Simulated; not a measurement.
Records of electronic-structure calculations.

**Quasi-harmonic thermodynamics of NaCl (Fm-3m)**

Symmetry: Fm-3m, No. 225, cubic system. Conventional cell: a = 5.602 Å, b = 5.602 Å, c = 5.602 Å, α = 90.00°, β = 90.00°, γ = 90.00°. Nearest to Na lie 6 Cl at 2.80 Å. Cl has 6 Na at 2.80 Å nearest. Farther neighbours and most contacts between anions are not listed.

* method: DFT PBEsol, scalar-relativistic, plane waves, PAW
* program: unnamed code
* settings of one run: cutoff 487.2 eV, 12×12×12 k-mesh, fixed occupations, search for lower states off, highest temperature 800 K, menu sort converge, 4×4×4 q-mesh, PAW set soft 2
* cost: 7 runs, 63 min in all on 4 threads of Arm Neoverse V1, shared host (the runs of this entry)
* notes: The database entry behind the starting cell differs from later determinations by our own check (an axis about 0.4 % short against later determinations). The program’s warnings: thermal expansion settings.
* settings of these figures: PBEsol, 487.2 eV, k 12×12×12, q 4×4×4
* volume expansion coefficient at 298 K: 149.3 1e-6/K
* C_P at 298 K: 25.93 J/mol-atom/K
* entropy at 298 K: 37.87 J/mol-atom/K
* isothermal bulk modulus at 298 K: 20.51 GPa
* Grüneisen parameter at 298 K: 1.758
* volume at 298 K: 22.92 Å³/atom
* principal linear expansion coefficients at 298 K: 49.77, 49.77, 49.77 1e-6/K

Near room temperature NaCl expands by 149 × 10⁻⁶/K in volume by PBEsol, with C_P = 25.9 J/(mol K) per mole of atoms and B_T = 20.5 GPa. Between 298.15 and 700 K the bulk modulus falls by 68 % and the Grüneisen parameter grows; in this range the quasi-harmonic approximation, which lacks anharmonicity at fixed volume, tends to overshoot.

[Hosts, paths, dates, database ids (printed as entryN), source tags and the programs' standing remarks are cut or masked in the printed files.]

[A step with changed settings may run another functional than the one named; its input shows which.]

[Pressures of single members of a volume series are the stress at the run's cutoff; with an incomplete basis they can lie off −dE/dV of the same runs, and they are not shown converged.]
